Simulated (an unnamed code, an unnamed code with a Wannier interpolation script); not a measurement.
# Settings in Wannier-interpolated G0W0: CdBr2 (P6_3mc)

Aim: vary the Wannier model and the GW settings for CdBr2 (P6_3mc) and see what the interpolated bands lose.

Method: maximally localised Wannier functions, LDA, plane waves, PAW, in the unnamed code.

This is a report of a sequence of runs, with most program output left out.

The database entry behind the starting cell has ideal inner coordinates that were not refined, so it need not match the best structure at ambient conditions.

## Step 1: Starting point

It takes space group P6_3mc (No. 186, hexagonal). Conventional cell: a = 3.985 Å, b = 3.985 Å, c = 12.561 Å, α = 90.00°, β = 90.00°, γ = 120.00°. Nearest to Cd lie 6 Br at 2.79 Å. Nearest to Br lie 3 Cd at 2.79 Å. Nearest to Br lie 3 Cd at 2.79 Å. Farther neighbours and most contacts between anions are not listed.

The cell and positions come from the Crystallography Open Database and are kept as given unless a step says otherwise. The default PAW set here is soft_2. Its files were made with PBE.

## Step 2: Wannier model on 12×12×4

Localised functions give a small Hamiltonian that interpolates between mesh points at no cost.

input.yaml

```yaml
crystal:
  lattice:
    - [3.985, 0.0, 0.0]
    - [-1.9925, 3.4511112341, 0.0]
    - [0.0, 0.0, 12.561]
  atoms:
    - { symbol: Cd, position: [0.3333333333, 0.6666666667, 0.375] }
    - { symbol: Cd, position: [0.6666666667, 0.3333333333, 0.875] }
    - { symbol: Br, position: [0.3333333333, 0.6666666667, 0.0] }
    - { symbol: Br, position: [0.6666666667, 0.3333333333, 0.5] }
    - { symbol: Br, position: [0.0, 0.0, 0.25] }
    - { symbol: Br, position: [0.0, 0.0, 0.75] }
kpoints:
  mp_grid: { grid: [6, 6, 2] }
hamiltonian:
  xc: lda
scf:
  occupations: { method: fixed }
  n_extra_bands: 91
output:
  wannier:
    kmesh: [12, 12, 4]
    projections: [{ species: Br, l: p, shell: 4 }, { species: Cd, l: s, shell: 5 }]
    minimise: true
    write_hr: true
    seedname: w
    conv_tol: 1.0e-07
    max_iter: 4000
    disentanglement:
      window: [0.08, 10.08]
      frozen_window: [0.08, 7.08]
      conv_tol: 1.0e-08
```

Launch:

```
$ dft run input.yaml --threads 3 --pin off --max-ram 92160MiB --backend cuda --events-out ev --progress --plain --runs-dir out --devices 1 --max-vram 13GiB
```

Elapsed: 33 s, on 1 × NVIDIA H100 80GB HBM3 (shared by 6 runs) with 3 threads of AMD EPYC 7R13 (Zen 3), shared host; peak memory 2.2 GiB.

This step gave:

* gauge-invariant spread: 31.72 Å²
* diagonal spread: 0.01326 Å²
* off-diagonal spread: 0.4127 Å²
* total spread: 32.15 Å²
* least projectability: 0.4957
* localisation steps: 31
* disentanglement steps: 50
* r.m.s. interpolation error: 5.27e-5 eV
* r.m.s. error near the gap: 6.20e-5 eV

Near the gap the model misses directly solved bands by 0.1 meV r.m.s. and by 1 meV at most in the window tested. This tests the starting bands, not the corrections carried with them.

## Step 3: Wannier model on 6×6×2

Edit input.yaml of step 2 so:

```diff
@@ -21,3 +21,3 @@
   wannier:
-    kmesh: [12, 12, 4]
+    kmesh: [6, 6, 2]
     projections: [{ species: Br, l: p, shell: 4 }, { species: Cd, l: s, shell: 5 }]
```

Run time: 23 s. Hardware: 1 × NVIDIA H100 80GB HBM3 (shared by 6 runs) with 3 threads; peak memory 1.1 GiB; 27 s of CPU time.

This step gave:

```
gauge-invariant spread     : 30.18 Å²
diagonal spread            : 0.02497 Å²
off-diagonal spread        : 0.5989 Å²
total spread               : 30.80 Å²
least projectability       : 0.4957
localisation steps         : 28
disentanglement steps      : 21
r.m.s. interpolation error : 0.001678 eV
r.m.s. error near the gap  : 0.001856 eV
```

Near the gap the model misses directly solved bands by 1.9 meV r.m.s. and by 10 meV at most in the window tested. This tests the starting bands, not the corrections carried with them.

Frozen up to 3.13 eV; above it the model need not follow the bands. Electronic bands along the path, in eV, zero at the valence-band top; v1 is the highest filled band, c1 the lowest empty one:

```csv
point,v4,v3,v2,v1,c1,c2
Γ,-0.14,-0.14,0.00,0.00,2.53,3.88
halfway,-0.89,-0.26,-0.06,-0.02,3.85,4.09
M,-0.51,-0.36,-0.14,-0.06,3.34,3.69
halfway,-0.61,-0.59,-0.25,-0.23,3.81,4.02
K,-0.92,-0.54,-0.54,-0.14,4.21,4.21
halfway,-0.56,-0.52,-0.37,-0.06,4.05,4.21
Γ,-0.14,-0.14,0.00,0.00,2.53,3.88
halfway,-0.11,-0.11,-0.02,-0.02,2.74,3.68
A,-0.06,-0.06,-0.06,-0.06,3.22,3.22
halfway,-0.35,-0.34,-0.13,-0.13,3.97,3.97
L,-0.40,-0.40,-0.20,-0.20,3.57,3.57
halfway,-0.64,-0.64,-0.26,-0.26,3.93,3.94
H,-0.49,-0.49,-0.48,-0.48,4.16,4.16
halfway,-0.67,-0.67,-0.12,-0.12,4.13,4.13
A,-0.06,-0.06,-0.06,-0.06,3.22,3.22
jump to L,-0.40,-0.40,-0.20,-0.20,3.57,3.57
halfway,-0.50,-0.31,-0.23,-0.10,3.42,3.67
M,-0.51,-0.36,-0.14,-0.06,3.34,3.69
jump to H,-0.49,-0.49,-0.48,-0.48,4.16,4.16
halfway,-0.78,-0.51,-0.51,-0.24,4.18,4.18
K,-0.92,-0.54,-0.54,-0.14,4.21,4.21
```

The same for Kohn-Sham, solved directly:

```
point     v4     v3     v2     v1    c1    c2
    Γ  -0.14  -0.14   0.00   0.00  2.53  3.88
    M  -0.51  -0.36  -0.14  -0.06  3.34  3.68
    K  -0.92  -0.54  -0.54  -0.14  4.21  4.21
    Γ  -0.14  -0.14   0.00   0.00  2.53  3.88
    A  -0.06  -0.06  -0.06  -0.06  3.22  3.22
    L  -0.40  -0.40  -0.20  -0.20  3.57  3.57
    H  -0.49  -0.49  -0.48  -0.48  4.16  4.16
    A  -0.06  -0.06  -0.06  -0.06  3.22  3.22
    L  -0.40  -0.40  -0.20  -0.20  3.57  3.57
    M  -0.51  -0.36  -0.14  -0.06  3.34  3.68
    H  -0.49  -0.49  -0.48  -0.48  4.16  4.16
    K  -0.92  -0.54  -0.54  -0.14  4.21  4.21
```

## Step 4: A faulty Wannier input

Edit input.yaml of step 3 so:

```diff
@@ -22,3 +22,3 @@
     kmesh: [6, 6, 2]
-    projections: [{ species: Br, l: p, shell: 4 }, { species: Cd, l: s, shell: 5 }]
+    projections: [{ species: Cd, l: s, shell: 5 }]
     minimise: true
```

It took 16 s on 1 × NVIDIA H100 80GB HBM3 (shared by 6 runs) with 3 threads; peak memory 1.1 GiB.

The run ended with an error after its SCF cycle had converged; no result of it is taken.

The fault put into this input: trial orbitals that do not span the target bands.

## Step 5: G0W0: 6×6×2 mesh, 720 empty bands, screening to 150 eV

G0W0 replaces the xc potential by the self-energy, built once from these orbitals. Only a window of levels is corrected, while the sums run over the empty bands that the input names.

This step: G0W0 on LDA, plane waves, PAW.

input.yaml, the sections that differ from step 4:

```yaml
scf:
  occupations: { method: fixed }
gw:
  n_empty_bands: 720
  ecut_chi: 150.0
  qp_bands: [v12, c1]
  screening: { model: contour_deformation }
# crystal, kpoints, hamiltonian: as in step 4
# output: removed
```

The job ended after 3.1 min (1 × NVIDIA H100 80GB HBM3 (shared by 6 runs) with 3 threads; peak memory 2.2 GiB).

The G0W0 gap on the mesh is 4.230 eV.

## Step 6: G0W0: 3×3×1 mesh, 720 empty bands, screening to 150 eV

Edit input.yaml of step 5 so:

```diff
@@ -13,3 +13,3 @@
 kpoints:
-  mp_grid: { grid: [6, 6, 2] }
+  mp_grid: { grid: [3, 3, 1] }
 hamiltonian:
```

It took 16 s on 1 × NVIDIA H100 80GB HBM3 (shared by 6 runs) with 3 threads; peak memory 1.5 GiB.

The G0W0 gap on the mesh is 4.183 eV.

## Step 7: G0W0: 6×6×2 mesh, 334 empty bands, screening to 90 eV, plasmon pole

Edit input.yaml of step 6 so:

```diff
@@ -13,3 +13,3 @@
 kpoints:
-  mp_grid: { grid: [3, 3, 1] }
+  mp_grid: { grid: [6, 6, 2] }
 hamiltonian:
@@ -19,5 +19,5 @@
 gw:
-  n_empty_bands: 720
-  ecut_chi: 150.0
+  n_empty_bands: 334
+  ecut_chi: 90
   qp_bands: [v12, c1]
-  screening: { model: contour_deformation }
+  screening: { model: godby_needs }
```

It took 81 s on 1 × NVIDIA H100 80GB HBM3 (shared by 6 runs) with 3 threads; peak memory 2.8 GiB; 2.7 min of CPU time.

The G0W0 gap on the mesh is 4.177 eV.

## Step 8: Interpolated results

Times are wall times on 1 × NVIDIA H100 80GB HBM3 (shared by 6 runs) with 3 threads of AMD EPYC 7R13 (Zen 3), shared host, good to a factor of about two.

```
GW mesh  empty bands  cutoff (eV)            frequency  gap on mesh (eV)  gap over zone (eV)  direct gap (eV)  valence width (eV)  GW time
  6×6×2          720          150  contour deformation             4.230               4.230            4.230               3.554  3.1 min
  3×3×1          720          150  contour deformation             4.183               4.204            4.204               3.495     16 s
  6×6×2          334           90         plasmon pole             4.177               4.177            4.177               3.965     81 s
```

## Step 9: Results

```yaml
6x6x2_mesh_720_empty_bands_screening_to_150_ev: 4.23 eV
3x3x1_mesh_720_empty_bands_screening_to_150_ev: 4.20 eV
6x6x2_mesh_334_empty_bands_screening_to_90_ev_plasmon_pole: 4.18 eV
```

What this shows: The largest change, −0.05 eV in the gap over the zone, comes with 6×6×2 mesh, 334 empty bands, screening to 90 eV, plasmon pole. The first run is a reference, not a converged one, and where a row moves several settings no single cause can be named. Rows on another GW mesh add that mesh's corrections to the bands of the one model. Coarser Wannier mesh (6×6×2): the miss near the gap goes from under 1 (the model on 12×12×4) to 2 meV and the total spread from 32.1 to 30.8 Å². With 3×3×1 mesh, 720 empty bands, screening to 150 eV the gap over the zone moves by −0.03 eV and that on the mesh by −0.05 eV. With 6×6×2 mesh, 334 empty bands, screening to 90 eV, plasmon pole the gap over the zone moves by −0.05 eV and that on the mesh by −0.05 eV. Gaps over the zone and on the mesh differ where an edge lies off the mesh, or where a GW run starts from another density: the starting gap over the zone is 2.528 eV, on the GW meshes it is 2.528 eV and 2.508 eV. The many-body steps are scalar-relativistic: spin-orbit coupling is not in them.

[Paths, hosts, dates, memory and timing lines, banners, echoed tables and standing remarks are left out of the program output.]

[Logs are printed without paths, hosts, clocks, repeated set-up lines and the standing remarks that a program may print on its own settings, such as how far it seeks lower states.]

[Runs of the session that timed out or met a known fault of the program may be left out.]

[Hosts, paths, dates, database ids (printed as entryN), source tags and the programs' standing remarks are cut or masked in the printed files.]
